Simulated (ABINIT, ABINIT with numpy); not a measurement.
# Zero-point renormalisation of the gap of SiC (scaled on purpose to 1.04 of the tabulated volume) by perturbation theory, part 2 of 2

Wanted: Fan–Migdal and Debye–Waller terms at the band edges of SiC (scaled on purpose to 1.04 of the tabulated volume), and their convergence with the wavevector mesh.

ABINIT 10.8.3; DFT PBE, scalar-relativistic, plane waves, PseudoDojo norm-conserving pseudopotentials.

So far. Step 7 (The electron–phonon self-energy, k-mesh 16×16×16, fine …): On the mass shell the zero-point shift moves by +21 meV from the mesh before. Step 9 (Self-energy, k-mesh 24×24×24, fine mesh 24×24×24): On the mass shell the zero-point shift moves by +3 meV from the mesh before.

## (10) Self-energy on 24×24×24, no Fröhlich term, k-mesh 24×24×24, fine mesh 24×24×24

The input, eph_q24-nofrohl.abi:

```
# electron-phonon self-energy
optdriver 7
eph_task 4
getddb_filepath "merged_DDB"
getdvdb_filepath "merged_DVDB"
getwfk_filepath "nscf24_14o_WFK"
getpot_filepath "gso_POT"
ddb_ngqpt 4 4 4
eph_ngqpt_fine 24 24 24
eph_stern 1
eph_intmeth 1
zcut 0.01 eV
tmesh 0.0 100.0 9
gw_qprange 0
symsigma 1
eph_frohl_ntheta 0
nfreqsp 241
freqspmax 2.4 eV
prtphdos 0
mixprec 1
boxcutmin 1.1
tolwfr 1.0d-14

# basis, mesh and filling
ecut 41.0
ngkpt 24 24 24
nshiftk 1
shiftk 0.0 0.0 0.0
istwfk *1
occopt 1
nband 14
nstep 100
diemac 9.0
prtebands 0
prtgsr 0

# cell and atoms
acell 3*1.0 Angstrom
rprim 
    -2.207674341 0.0 2.207674341
    0.0 2.207674341 2.207674341
    -2.207674341 2.207674341 0.0
ntypat 2
znucl 14 6
natom 2
typat 1 2
xred 
    0.0 0.0 0.0
    0.25 0.25 0.25
pp_dirpath "./pseudo"
pseudos "Si.upf, C.upf"
```

Launch:

```bash
OMP_NUM_THREADS=1 mpirun -n 5 abinit eph_q24-nofrohl.abi > eph_q24-nofrohl.log
```

Run time: 69 s. Hardware: 5 MPI ranks of Intel Xeon at 2.80GHz (Skylake/Cascade Lake), shared host; peak memory 0.26 GiB; 5.7 min of CPU time.

Numbers from this step:

```yaml
zero_point_shift_linearised: -125 meV
zero_point_shift_on_the_mass_shell: -147 meV
valence_shift: 96 meV, on the mass shell, 0 K
conduction_shift: -51 meV, on the mass shell, 0 K
gap_shift_at_300_k: -173 meV
```

Bands 1 to 4 are filled; E_QP and Z are left blank where the level sits near a pole and the linearised equation fails. Self energy, by row:

```csv
T (K),k1,k2,k3,band,E_KS (eV),E_QP (eV),E_QP - E_KS (eV),Re Sigma(E_KS) (eV),Im Sigma(E_KS) (eV),Z,Fan-Migdal (eV),Debye-Waller (eV)
0,0,0,0,2,6.45,6.528,0.078,0.096,-0.002,0.805,-1.385,1.481
0,0,0,0,3,6.45,6.528,0.078,0.096,-0.002,0.805,-1.385,1.481
0,0,0,0,4,6.45,6.528,0.078,0.096,-0.002,0.805,-1.385,1.481
0,0,0,0,5,12.22,12.15,-0.069,-0.107,-0.062,0.646,-0.383,0.276
300,0,0,0,2,6.45,6.54,0.09,0.113,-0.005,0.791,-1.901,2.014
300,0,0,0,3,6.45,6.54,0.09,0.113,-0.005,0.791,-1.901,2.014
300,0,0,0,4,6.45,6.54,0.09,0.113,-0.005,0.791,-1.901,2.014
300,0,0,0,5,12.22,12.14,-0.073,-0.134,-0.086,0.541,-0.512,0.377
600,0,0,0,2,6.45,6.569,0.119,0.161,-0.017,0.739,-2.995,3.156
600,0,0,0,3,6.45,6.569,0.119,0.161,-0.017,0.739,-2.995,3.156
600,0,0,0,4,6.45,6.569,0.119,0.161,-0.017,0.739,-2.995,3.156
600,0,0,0,5,12.22,-,-,-0.197,-0.149,-,-0.791,0.594
0,0.5,0.5,0,3,3.337,3.35,0.013,0.024,-0.072,0.542,-0.883,0.907
0,0.5,0.5,0,4,3.337,3.35,0.013,0.024,-0.072,0.542,-0.883,0.907
0,0.5,0.5,0,5,7.847,7.8,-0.047,-0.051,-0.001,0.925,-0.123,0.073
300,0.5,0.5,0,3,3.337,3.352,0.015,0.027,-0.087,0.58,-1.21,1.237
300,0.5,0.5,0,4,3.337,3.352,0.015,0.027,-0.087,0.58,-1.21,1.237
300,0.5,0.5,0,5,7.847,7.792,-0.054,-0.06,-0.002,0.905,-0.17,0.109
600,0.5,0.5,0,3,3.337,3.356,0.019,0.031,-0.13,0.606,-1.912,1.943
600,0.5,0.5,0,4,3.337,3.356,0.019,0.031,-0.13,0.606,-1.912,1.943
600,0.5,0.5,0,5,7.847,7.774,-0.072,-0.093,-0.007,0.78,-0.276,0.183
```

Non-adiabatic Allen-Heine-Cardona theory, fixed cell. Table of shift of the fundamental gap, on the mass shell by temperature:

```csv
temperature (K),"shift of the fundamental gap, on the mass shell (meV)"
0,-147
100,-149
200,-157
300,-173
400,-196
500,-223
600,-254
700,-285
800,-319
```

This run: without the analytic Froehlich term at the zone centre.

Side by side:

```csv
quantity,this run,reference run on the same mesh,difference
zero-point shift on the mass shell (meV),-147,-171,24
"valence shift (meV, on the mass shell, 0 K)",96,108,-12
"conduction shift (meV, on the mass shell, 0 K)",-51,-63,12
gap shift at 300 K (meV),-173,-197,24
```

The two runs differ clearly in the conduction shift: -51 meV, on the mass shell, 0 K against -63 meV, on the mass shell, 0 K.

## (11) Convergence with the mesh

This step: DFT PBE, scalar-relativistic, plane waves, PseudoDojo norm-conserving pseudopotentials (ABINIT with numpy post-processing).

Hardware: a CPU of Intel Xeon at 2.80GHz (Skylake/Cascade Lake), shared host.

Fundamental gap on each mesh; potentials interpolated from the coarse mesh. Series, by row:

```csv
mesh of the sum,Kohn-Sham gap (eV),"zero-point shift, linearised quasiparticle equation (meV)",zero-point shift on the mass shell (meV),the same without the Froehlich term at the zone centre (meV),shift at 300 K on the mass shell (meV),CPU time with the phonons (s)
4x4x4,1.397,-199,-279,-153,-296,8464
8x8x8,1.397,-172,-195,-125,-219,8532
16x16x16,1.397,-151,-174,-138,-199,8768
24x24x24,1.397,-145,-171,-147,-197,9615
```

## (12) Outcome

| Property | Result |
| --- | --- |
| Kohn–Sham gap | 1.40 eV |
| zero-point shift of the gap, 4×4×4 wavevectors | -279 meV on the mass shell, -199 meV linearised |
| zero-point shift of the gap, 8×8×8 wavevectors | -195 meV on the mass shell, -172 meV linearised |
| zero-point shift of the gap, 16×16×16 wavevectors | -174 meV on the mass shell, -151 meV linearised |
| zero-point shift of the gap, 24×24×24 wavevectors | -171 meV on the mass shell, -145 meV linearised |
| shift at 300 K, densest mesh | -197 meV |

What this shows: Zero-point motion shifts the gap of SiC (scaled on purpose to 1.04 of the tabulated volume) by -171 meV on the densest mesh, 12 % of the Kohn–Sham gap, and heating to 300 K adds -26 meV. The cell is of space group F-43m, at a pressure of -5 GPa at this level. On the densest mesh the valence top moves by +108 meV and the conduction bottom by -63 meV at 0 K. The last refinement of the mesh changed the shift by +3 meV, which is small against the shift. The Fröhlich pole makes the plain sum converge as a + b/N at large N. The last two meshes, N = 16 and 24, extrapolate to a = -165 meV, against -171 meV with the analytic term on the densest mesh; coarser meshes do not yet follow the law. Without the analytic Fröhlich term at the zone centre the densest mesh gives -147 meV against -171 meV with it. The difference is the size of the analytic term on this mesh. Thermal expansion and anharmonic terms are left out, and cutoffs and meshes are modest. On the mass shell means the self-energy taken at the Kohn–Sham level; linearised means that value times the weight Z.

[Launcher and loader lines and one remark on files are left out of these logs.]

[Logs are printed without paths, hosts, clocks, repeated set-up lines and the standing remarks that a program may print on its own settings, such as how far it seeks lower states.]

[Hosts, paths, dates, database ids (printed as entryN), source tags and the programs' standing remarks are cut or masked in the printed files.]
